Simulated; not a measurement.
# Th2TeN2: photoexcited carriers and the lattice

Aim: how do the phonons, stress and gap of Th2TeN2 respond when electrons are lifted over the gap?

Method: DFT PBEsol, scalar-relativistic, plane waves, PAW.

## 1. The structure

The structure is tetragonal, space group I4/mmm (No. 139). The conventional cell has a = 4.094 Å, b = 4.094 Å, c = 13.014 Å, α = 90.00°, β = 90.00°, γ = 90.00°. Nearest to Th lie 4 N at 2.38 Å and 5 Te at 3.54 to 4.48 Å and 9 Th at 3.79 to 4.09 Å. Te has 10 Th at 3.54 to 4.48 Å nearest. N has 4 Th at 2.38 Å nearest. Farther neighbours and most contacts between anions are not listed.

## 2. Run at the given cell

The cell keeps its given size, so that the results do not carry the functional's error in volume. The ions relax in it.

The input, input.yaml:

```yaml
crystal:
  lattice:
    - [-2.04695, 2.04695, 6.507]
    - [2.04695, -2.04695, 6.507]
    - [2.04695, 2.04695, -6.507]
  atoms:
    - { symbol: Th, position: [0.344, 0.344, 0.0] }
    - { symbol: Th, position: [0.656, 0.656, 0.0] }
    - { symbol: Te, position: [0.0, 0.0, 0.0] }
    - { symbol: "N", position: [0.25, 0.75, 0.5] }
    - { symbol: "N", position: [0.75, 0.25, 0.5] }
kpoints:
  mp_grid: { grid: [10, 10, 10] }
hamiltonian:
  xc: pbesol
scf:
  occupations: { method: gaussian, width: 0.02 }
output:
  forces: true
  stress: true
  eigenvalues: true
  populations: true
relax:
  adjacent_minimum: "off"
  f_tol: 0.001
  max_steps: 60
```

Started as:

```
$ dft run input.yaml --threads 4 --pin off --max-ram 9216MiB --backend cpu --events-out ev --progress --plain --runs-dir out
```

Numbers of over 12 decimals in the logs are rounded to 6 here.

The program printed:

```text
Warning: output.stress: scf.convergence.dr2_threshold = 1e-9 eV (the default of a walk held to its f_tol) is looser than the 5e-10 eV advised for a printed stress (1e-10 eV for each atom of the cell: 5). What an SCF threshold leaves in a stress goes as its square root, and in the free energy as the threshold itself, and one threshold admits the most on a small cell: [figures from the program's tests cut] Every solve  [...]
basis.fft_grid_basis auto: the FFT boxes are laid along the combinations [[1, 0, 1], [0, 1, 1], [0, 0, 1]] of the cell's own vectors, 4.094, 4.094 and 7.122 Å long. The dense box has 30×30×48 points. Along the cell's own vectors, as sized, it would have 48×48×48, 2.56 times as many. Of the 16 symmetry operations that the crystal satisfies within crystal.symmetry.tolerance (time reversal apart; of a slab, those that k [...]
Th: projections on atomic orbitals take those of the free atom [Xe 4f14 5d10] 5f0 6s2 6p6 6d2 7s2, of charge +0.00 (hamiltonian.pseudopotentials.projection_atoms); the dataset's partial waves leave at most 9.8e-5 of an orbital's norm unspanned inside its sphere
Engine: dft, aarch64-unknown-linux-gnu
Pseudopotentials: kind: paw
Pseudopotential: Th, paw, valence charge 12, recommended cutoff 420 eV (normal), Th.paw
Pseudopotential: Te, paw, valence charge 16, recommended cutoff 420 eV (normal), Te.paw
Pseudopotential: N, paw, valence charge 5, recommended cutoff 420 eV (normal), N.paw
Functional definition: PBEsol
  exchange = pbesol_x
  correlation = pbesol_c
Crystal: 5 atoms, lattice volume = 109.057 Å³
Basis set: ecut = 420 eV, 2137 PW (Γ), FFT grids on a1+a3, a2+a3, a3, exchange–correlation on 60×60×96 points (8 copies of the dense FFT grid, shifted against one another)
Bands: 30, of which v1, the nominal top of the filled ones, is band 25 counted from 1 (24 counted from 0)
Symmetry: 16 space group operations
Space group: I4/mmm (ITA 139), of the structure as read, at distance tolerance 4.8e-5 Å
k-points: 102 of 1000
Non-local potential: Th, projectors of the file, l = 0: 3, l = 1: 2, l = 2: 2, l = 3: 3
Non-local potential: Te, projectors of the file, l = 0: 2, l = 1: 2, l = 2: 2, l = 3: 2
Non-local potential: N, projectors of the file, l = 0: 2, l = 1: 2, l = 2: 1
PAW form: soft (Blöchl's): semilocal exchange-correlation on the pseudo side does not see the compensation charge
PAW frozen core: Th, regenerated for the run's functional, and the local potential with it (the file was generated under x = pbe(κ = 0.804, μ = 0.219515), c = pbe(β = 0.066725))
PAW frozen core: Te, regenerated for the run's functional, and the local potential with it (the file was generated under x = pbe(κ = 0.804, μ = 0.219515), c = pbe(β = 0.066725))
PAW frozen core: N, regenerated for the run's functional, and the local potential with it (the file was generated under x = pbe(κ = 0.804, μ = 0.219515), c = pbe(β = 0.066725))
PAW one-centre angular grid: Th, 590 points (default); XC on 64 Gauss nodes
PAW one-centre angular grid: Te, 590 points (default); XC on 64 Gauss nodes
PAW one-centre angular grid: N, 110 points (default); XC on 64 Gauss nodes
Initial density: superposition of atomic densities (neutral atoms: chi_scale 0, normalization atom), corrected by the library's trained network
Initial wavefunctions: pseudopotential atomic-orbital guess
Functional: x = pbesol(κ = 0.804, μ = 0.123457), c = pbesol(β = 0.046)
SCF iter   1: F=—  HF=-33779.859743 eV  |F-HF|=—  |Δ(HF+E_count)|=         —  Δρ=1.05e-2  dr2=1.36e-1  ethr=1.77e-3  ⟨swp⟩=7.4  Hψ=14740  notcnv=0
preconditioner: auto → Resta (q_TF=auto, 2.396 Å⁻¹)  ε∞=4.8  [insulator: Δε(μ)=1.085 eV  Ē_g=10.980 eV  σ=0.020 eV  W_gap=1.00  n_scr=32 (ndim 8)  ℏωp=21.3 eV  f_vac=0.000  D(μ)=0.00/eV (n_scr^D=0)  ε∞_Penn≈4.8]
SCF iter   2: F=—  HF=-33779.837513 eV  |F-HF|=—  |Δ(HF+E_count)|=   2.22e-2  Δρ=3.95e-3  dr2=1.73e-2  ethr=2.71e-4  ⟨swp⟩=3.2  Hψ=5830  notcnv=0  defer=102
SCF iter   3: F=—  HF=-33779.835540 eV  |F-HF|=—  |Δ(HF+E_count)|=   1.97e-3  Δρ=1.74e-3  dr2=2.29e-3  ethr=3.46e-5  ⟨swp⟩=3.0  Hψ=4813  notcnv=0  defer=102
SCF iter   4: F=—  HF=-33779.836163 eV  |F-HF|=—  |Δ(HF+E_count)|=   6.23e-4  Δρ=2.46e-4  dr2=6.37e-5  ethr=4.59e-6  ⟨swp⟩=2.1  Hψ=4570  notcnv=0  defer=102
SCF iter   5: F=—  HF=-33779.836197 eV  |F-HF|=—  |Δ(HF+E_count)|=   3.36e-5  Δρ=5.16e-5  dr2=3.13e-6  ethr=1.27e-7  ⟨swp⟩=2.2  Hψ=4888  notcnv=0  defer=102
SCF iter   6: F=—  HF=-33779.836198 eV  |F-HF|=—  |Δ(HF+E_count)|=   1.25e-6  Δρ=9.45e-6  dr2=1.02e-7  ethr=6.25e-9  ⟨swp⟩=2.2  Hψ=4492  notcnv=0  defer=102
SCF iter   7: F=-33779.836198 eV  HF=-33779.836198 eV  |F-HF|=8.22e-10  |Δ(HF+E_count)|=   4.12e-8  Δρ=1.66e-6  dr2=2.96e-9  ethr=2.00e-10  ⟨swp⟩=12.7  Hψ=14553  notcnv=0
SCF 1 converged in 7 iterations: F = -33779.836198 eV  dr2 = 2.96e-9
  greatest PAW one-centre occupation: 0.998 electrons in one spin orbital (limit 2), on the Te atom at site 2 (counted from 0), in its partial waves of l = 2
relax step   1: F+E_penalty+E_count = -33779.83619784 eV  Δ(F+E_penalty+E_count) = +0.000e0 eV  max|allowed force component| = 2.433e0 eV/Å  Δτ_max = 0.0000 Å  (7 SCF iters, dr2 threshold 1.00e-7 eV, accepted)
Initial density: handed on by an earlier stage of this run
Initial wavefunctions: those handed on with the density
iter 1 solved again at ethr=1.04e-3 eV; its pass at ethr=3.10e-3 eV (dr2=5.22e-1 eV) is discarded
SCF iter   1: F=—  HF=-33779.893056 eV  |F-HF|=—  |Δ(HF+E_count)|=         —  Δρ=2.23e-2  dr2=5.27e-1  ethr=1.04e-3  ⟨swp⟩=1.2  Hψ=19427  notcnv=0  defer=57
preconditioner: auto → Resta (q_TF=auto, 2.396 Å⁻¹)  ε∞=4.4  [insulator: Δε(μ)=1.592 eV  Ē_g=11.513 eV  σ=0.020 eV  W_gap=1.00  n_scr=32 (ndim 8)  ℏωp=21.3 eV  f_vac=0.000  D(μ)=0.00/eV (n_scr^D=0)  ε∞_Penn≈4.4]
SCF iter   2: F=—  HF=-33779.793361 eV  |F-HF|=—  |Δ(HF+E_count)|=   9.97e-2  Δρ=8.27e-3  dr2=4.94e-2  ethr=1.04e-3  ⟨swp⟩=3.0  Hψ=4781  notcnv=0  defer=59
SCF iter   3: F=—  HF=-33779.784751 eV  |F-HF|=—  |Δ(HF+E_count)|=   8.61e-3  Δρ=4.24e-3  dr2=1.18e-2  ethr=9.89e-5  ⟨swp⟩=3.6  Hψ=5982  notcnv=0  defer=102
SCF iter   4: F=—  HF=-33779.784302 eV  |F-HF|=—  |Δ(HF+E_count)|=   4.50e-4  Δρ=1.87e-3  dr2=2.46e-3  ethr=2.36e-5  ⟨swp⟩=2.3  Hψ=3436  notcnv=0  defer=102
SCF iter   5: F=—  HF=-33779.784167 eV  |F-HF|=—  |Δ(HF+E_count)|=   1.35e-4  Δρ=4.12e-4  dr2=1.26e-4  ethr=4.92e-6  ⟨swp⟩=2.8  Hψ=5212  notcnv=0  defer=102
SCF iter   6: F=-33779.784170 eV  HF=-33779.784171 eV  |F-HF|=4.58e-7  |Δ(HF+E_count)|=   3.89e-6  Δρ=4.99e-5  dr2=2.22e-6  ethr=2.00e-7  ⟨swp⟩=12.1  Hψ=18228  notcnv=0
SCF 2 converged in 6 iterations: F = -33779.784170 eV  dr2 = 2.22e-6
relax step   2: F+E_penalty+E_count = -33779.78417021 eV  Δ(F+E_penalty+E_count) = +5.203e-2 eV  max|allowed force component| = 2.801e0 eV/Å  Δτ_max = 0.1950 Å  (6 SCF iters, dr2 threshold 1.00e-4 eV, rejected (line search))
SCF iter   1: F=—  HF=-33780.095061 eV  |F-HF|=—  |Δ(HF+E_count)|=         —  Δρ=1.17e-2  dr2=1.47e-1  ethr=2.77e-3  ⟨swp⟩=7.0  Hψ=11447  notcnv=0  defer=1
preconditioner: auto → Resta (q_TF=auto, 2.396 Å⁻¹)  ε∞=4.6  [insulator: Δε(μ)=1.464 eV  Ē_g=11.194 eV  σ=0.020 eV  W_gap=1.00  n_scr=32 (ndim 8)  ℏωp=21.3 eV  f_vac=0.000  D(μ)=0.00/eV (n_scr^D=0)  ε∞_Penn≈4.6]
SCF iter   2: F=—  HF=-33780.070019 eV  |F-HF|=—  |Δ(HF+E_count)|=   2.50e-2  Δρ=4.47e-3  dr2=1.48e-2  ethr=2.95e-4  ⟨swp⟩=2.5  Hψ=5573  notcnv=0  defer=101
SCF iter   3: F=—  HF=-33780.067378 eV  |F-HF|=—  |Δ(HF+E_count)|=   2.64e-3  Δρ=2.31e-3  dr2=3.29e-3  ethr=2.96e-5  ⟨swp⟩=3.2  Hψ=4960  notcnv=0  defer=102
SCF iter   4: F=—  HF=-33780.067167 eV  |F-HF|=—  |Δ(HF+E_count)|=   2.11e-4  Δρ=1.01e-3  dr2=6.66e-4  ethr=6.57e-6  ⟨swp⟩=2.1  Hψ=3361  notcnv=0  defer=102
SCF iter   5: F=—  HF=-33780.067120 eV  |F-HF|=—  |Δ(HF+E_count)|=   4.74e-5  Δρ=2.19e-4  dr2=3.15e-5  ethr=1.33e-6  ⟨swp⟩=2.4  Hψ=5027  notcnv=0  defer=102
SCF iter   6: F=—  HF=-33780.067132 eV  |F-HF|=—  |Δ(HF+E_count)|=   1.24e-5  Δρ=3.08e-5  dr2=7.64e-7  ethr=6.30e-8  ⟨swp⟩=2.9  Hψ=5457  notcnv=0  defer=102
SCF iter   7: F=-33780.067132 eV  HF=-33780.067132 eV  |F-HF|=8.62e-9  |Δ(HF+E_count)|=   7.99e-8  Δρ=4.13e-6  dr2=1.67e-8  ethr=2.00e-10  ⟨swp⟩=13.6  Hψ=16590  notcnv=0
SCF 3 converged in 7 iterations: F = -33780.067132 eV  dr2 = 1.67e-8
relax step   3: F+E_penalty+E_count = -33780.06713193 eV  Δ(F+E_penalty+E_count) = -2.309e-1 eV  max|allowed force component| = 4.177e-2 eV/Å  Δτ_max = 0.0951 Å  (7 SCF iters, dr2 threshold 1.00e-7 eV, accepted)
[...]
relax step   4: F+E_penalty+E_count = -33780.06719615 eV  Δ(F+E_penalty+E_count) = -6.422e-5 eV  max|allowed force component| = 1.705e-3 eV/Å  Δτ_max = 0.0015 Å  (5 SCF iters, dr2 threshold 1.09e-7 eV, accepted)
[...]
relax step   5: F+E_penalty+E_count = -33780.06719615 eV  Δ(F+E_penalty+E_count) = -2.838e-10 eV  max|allowed force component| = 1.692e-3 eV/Å  Δτ_max = 0.0000 Å  (3 SCF iters, accepted)
SCF iter   1: F=—  HF=-33780.067185 eV  |F-HF|=—  |Δ(HF+E_count)|=         —  Δρ=1.21e-5  dr2=1.63e-7  ethr=2.80e-9  ⟨swp⟩=3.0  Hψ=10173  notcnv=0  defer=83
preconditioner: auto → Resta (q_TF=auto, 2.396 Å⁻¹)  ε∞=4.6  [insulator: Δε(μ)=1.570 eV  Ē_g=11.251 eV  σ=0.020 eV  W_gap=1.00  n_scr=32 (ndim 8)  ℏωp=21.3 eV  f_vac=0.000  D(μ)=0.00/eV (n_scr^D=0)  ε∞_Penn≈4.6]
SCF iter   2: F=—  HF=-33780.067196 eV  |F-HF|=—  |Δ(HF+E_count)|=   1.09e-5  Δρ=4.68e-6  dr2=1.78e-8  ethr=3.26e-10  ⟨swp⟩=2.0  Hψ=5088  notcnv=0  defer=83
SCF iter   3: F=—  HF=-33780.067196 eV  |F-HF|=—  |Δ(HF+E_count)|=   3.37e-9  Δρ=2.40e-6  dr2=3.64e-9  ethr=3.55e-11  ⟨swp⟩=2.0  Hψ=4789  notcnv=0  defer=83
SCF iter   4: F=-33780.067196 eV  HF=-33780.067196 eV  |F-HF|=1.46e-11  |Δ(HF+E_count)|=  2.04e-10  Δρ=6.30e-7  dr2=2.62e-10  ethr=2.00e-12  ⟨swp⟩=8.0  Hψ=13907  notcnv=0
SCF 6 converged in 4 iterations: F = -33780.067196 eV  dr2 = 2.62e-10
relax step   6: F+E_penalty+E_count = -33780.06719623 eV  Δ(F+E_penalty+E_count) = -7.457e-8 eV  max|allowed force component| = 8.915e-4 eV/Å  Δτ_max = 0.0001 Å  (4 SCF iters, accepted)
SCF converged after 4 iterations
Free energy (F): -33780.067196 eV
Harris-Foulkes:  -33780.067196 eV  (|F-HF|=1.46e-11)
Internal energy: -33780.067196 eV  (E = F + TS)
E sigma→0 (E₀):  -33780.067196 eV
Fermi energy:    12.998369 eV
--- Per-component energies (eV) ---
  E_band       = -202.561109
  E_kinetic    = 898.056808
  E_local      = -2319.061639  (includes V_loc(G=0)·N_el)
  E_nonlocal   = 105.551601
  E_hartree    = 1121.922557
  E_xc         = -1017.411046
  E_vxc        = -615.727796  (∫ρ·V_xc dr)
  E_paw        = -28578.462705  (= ΣΔE_a)
  E_vpaw       = -515.225382  (= ΣTr[D̂ρ^β])
  E_aug_tail   = -0.000022  (compensation charges beyond the density's cutoff)
  E_ewald      = -3991.368421
  E_core_change = 0.705670  (= ΣΔE_core)
  E_smearing   = -0.000000  (= −TS)
  E_closure    = -0.000000  (closes the sum)
  Σ components = -33780.067196   (vs F -33780.067196, Δ=0.00e0)
--- Forces (eV/Å), atoms counted from 1 ---
  atom   1  Th     0.00000000     0.00000000    -0.00089146
  atom   2  Th     0.00000000     0.00000000     0.00089146
  atom   3  Te    -0.00000000     0.00000000     0.00000000
  atom   4  N     -0.00000000     0.00000000     0.00000000
  atom   5  N     -0.00000000     0.00000000     0.00000000
  max |Σ_I F_I| component: 8.67e-18 eV/Å
--- Stress (GPa, compression-positive) ---
       -2.397647       0.000000       0.000000
        0.000000      -2.397647       0.000000
        0.000000       0.000000      -1.547283
  P = ⅓ Tr σ = -2.1142 GPa (-21.142 kbar)
--- Band table (eV; the first three rows and the last of 102) ---
  k-point 0: bands = [... 21 lower, 10.2493, 11.4870, 12.2131, 12.2131, 13.7834, 14.7002, 14.8162, 14.8716, ... 1 higher]
  k-point 1: bands = [... 21 lower, 10.3684, 11.4489, 11.4893, 11.8846, 14.0534, 14.8807, 15.0788, 15.1073, ... 1 higher]
  k-point 2: bands = [... 21 lower, 10.3896, 10.5044, 11.1911, 11.5486, 14.3047, 14.9606, 15.0389, 15.1507, ... 1 higher]
  k-point 101: bands = [... 21 lower, 10.7039, 10.7039, 11.7989, 11.7989, 13.8807, 13.9125, 14.8718, 15.4560, ... 1 higher]
--- Relaxed structure (6 steps of the walk, 5 accepted, 0 SCFs on fresh bases) ---
  F+E_penalty+E_count = -33780.06719623 eV   max|allowed force component| = 8.915e-4 eV/Å
  atoms:
    - { symbol: Th, position: [0.336816, 0.336816, 0] }
    - { symbol: Th, position: [0.663184, 0.663184, 0] }
    - { symbol: Te, position: [-2.132747473154212e-19, -2.132747473154212e-19, 0] }
    - { symbol: N, position: [0.25, 0.75, 0.5] }
    - { symbol: N, position: [0.75, 0.25, 0.5] }
--- Löwdin populations: 5 sites ---
  site symbol       q [e]
     0     Th     11.3786
     1     Th     11.3786
     2     Te     16.2923
     3      N      5.4267
     4      N      5.4267
  spilling = 0.001939 (of n_electrons = 50.000000)
```

It took 27 s on 4 threads of Arm Neoverse V2, shared host; peak memory 0.63 GiB; 1.8 min of CPU time.

Relaxation path:

```csv
step,energy less that of the first step (eV),largest force component (eV/Å)
1,0.0000,2.4333
2,0.0520,2.8012
3,-0.2309,0.0418
4,-0.2310,0.0017
5,-0.2310,0.0017
6,-0.2310,0.0009
```

Relaxation step 2 was tried and not accepted.

The run keeps the 16 symmetry operations that it works with, so distortions that break them were not tested.

The atoms that moved most (Å):

```csv
atom,dx,dy,dz,length
Th1,0.000,0.000,-0.093,0.093
Th2,0.000,0.000,0.093,0.093
```

The relaxed structure:

```xyz
5
Lattice="-2.0469 2.0469 6.5070 2.0469 -2.0469 6.5070 2.0469 2.0469 -6.5070" Properties=species:S:1:pos:R:3 pbc="T T T"
Th    0.0000    0.0000    4.3833
Th    0.0000    0.0000    8.6307
Te    0.0000    0.0000    0.0000
N     2.0469    0.0000    3.2535
N     0.0000    2.0469    3.2535
```

Numbers from this step:

- free energy: -33780.0672 eV
- pressure: -2.114 GPa
- energy per atom: -6756.0134 eV
- volume per atom: 21.81 Å³/atom
- VBM k: 0, 0, 0
- CBM k: 0, 0, 0
- gap on the ground-state mesh: 1.570 eV
- direct gap on the ground-state mesh: 1.570 eV

The relaxation ends 46 meV an atom lower, with a largest force component of 8.9e-4 eV/Å.

## 3. Self-consistent run, excited electrons 0 e/cell

A self-consistent run at this geometry gives its density, potential and energy.

input.yaml, the sections that differ from step 2:

```yaml
crystal:
  lattice:
    - [-2.04695, 2.04695, 6.507]
    - [2.04695, -2.04695, 6.507]
    - [2.04695, 2.04695, -6.507]
  atoms:
    - { symbol: Th, position: [0.3368163338, 0.3368163338, 0.0] }
    - { symbol: Th, position: [0.6631836662, 0.6631836662, 0.0] }
    - { symbol: Te, position: [0.0, 0.0, 0.0] }
    - { symbol: "N", position: [0.25, 0.75, 0.5] }
    - { symbol: "N", position: [0.75, 0.25, 0.5] }
scf:
  occupations: { method: fermi_dirac, width: 0.026 }
  n_extra_bands: 11
# kpoints, hamiltonian, output: as in step 2
# relax: removed
```

The program printed:

```text
[...]
Crystal: 5 atoms, lattice volume = 109.057 Å³
Basis set: ecut = 420 eV, 2137 PW (Γ), FFT grids on a1+a3, a2+a3, a3, exchange–correlation on 60×60×96 points (8 copies of the dense FFT grid, shifted against one another)
Bands: 36, of which v1, the nominal top of the filled ones, is band 25 counted from 1 (24 counted from 0)
Symmetry: 16 space group operations
[...]
k-points: 102 of 1000
[...]
SCF iter   1: F=—  HF=-33780.087190 eV  |F-HF|=—  |Δ(HF+E_count)|=         —  Δρ=9.54e-3  dr2=1.11e-1  ethr=1.77e-3  ⟨swp⟩=6.8  Hψ=16813  notcnv=0  defer=13
[...]
SCF iter   7: F=-33780.067196 eV  HF=-33780.067196 eV  |F-HF|=2.98e-10  |Δ(HF+E_count)|=   3.80e-8  Δρ=2.14e-6  dr2=5.57e-9  ethr=2.00e-10  ⟨swp⟩=11.4  Hψ=19515  notcnv=0
SCF 1 converged in 7 iterations: F = -33780.067196 eV  dr2 = 5.57e-9
[...]
SCF converged after 7 iterations
Free energy (F): -33780.067196 eV
[...]
Internal energy: -33780.067196 eV  (E = F + TS)
E sigma→0 (E₀):  -33780.067196 eV
Fermi energy:    13.015715 eV
[...]
--- Forces (eV/Å), atoms counted from 1 ---
  atom   1  Th    -0.00000000    -0.00000000    -0.00091203
  atom   2  Th     0.00000000    -0.00000000     0.00091203
  atom   3  Te     0.00000000     0.00000000     0.00000000
  atom   4  N     -0.00000000    -0.00000000     0.00000000
  atom   5  N     -0.00000000     0.00000000     0.00000000
  max |Σ_I F_I| component: 1.34e-17 eV/Å
--- Stress (GPa, compression-positive) ---
       -2.397666       0.000000       0.000000
        0.000000      -2.397666       0.000000
        0.000000       0.000000      -1.547282
  P = ⅓ Tr σ = -2.1142 GPa (-21.142 kbar)
--- Band table (eV; the first three rows and the last of 102) ---
  k-point 0: bands = [... 21 lower, 10.2493, 11.4870, 12.2131, 12.2131, 13.7834, 14.7002, 14.8162, 14.8716, ... 7 higher]
  k-point 1: bands = [... 21 lower, 10.3684, 11.4489, 11.4892, 11.8846, 14.0534, 14.8807, 15.0788, 15.1073, ... 7 higher]
  k-point 2: bands = [... 21 lower, 10.3896, 10.5044, 11.1911, 11.5485, 14.3047, 14.9606, 15.0389, 15.1507, ... 7 higher]
  k-point 101: bands = [... 21 lower, 10.7038, 10.7038, 11.7989, 11.7989, 13.8807, 13.9125, 14.8718, 15.4560, ... 7 higher]
--- Löwdin populations: 5 sites ---
  site symbol       q [e]
     0     Th     11.3786
     1     Th     11.3786
     2     Te     16.2923
     3      N      5.4267
     4      N      5.4267
  spilling = 0.001939 (of n_electrons = 50.000000)
```

Wall time 5.9 s (4 threads); peak memory 0.64 GiB.

At this level the gap is 1.57 eV on the k-mesh of the self-consistent run, which can miss the band edges.

[end of part 1 of 2]

[Launcher and loader lines and one remark on files are left out of these logs.]

[Logs are printed without paths, hosts, clocks, repeated set-up lines and the standing remarks that a program may print on its own settings, such as how far it seeks lower states.]

[Hosts, paths, dates, database ids (printed as entryN), source tags and the programs' standing remarks are cut or masked in the printed files.]
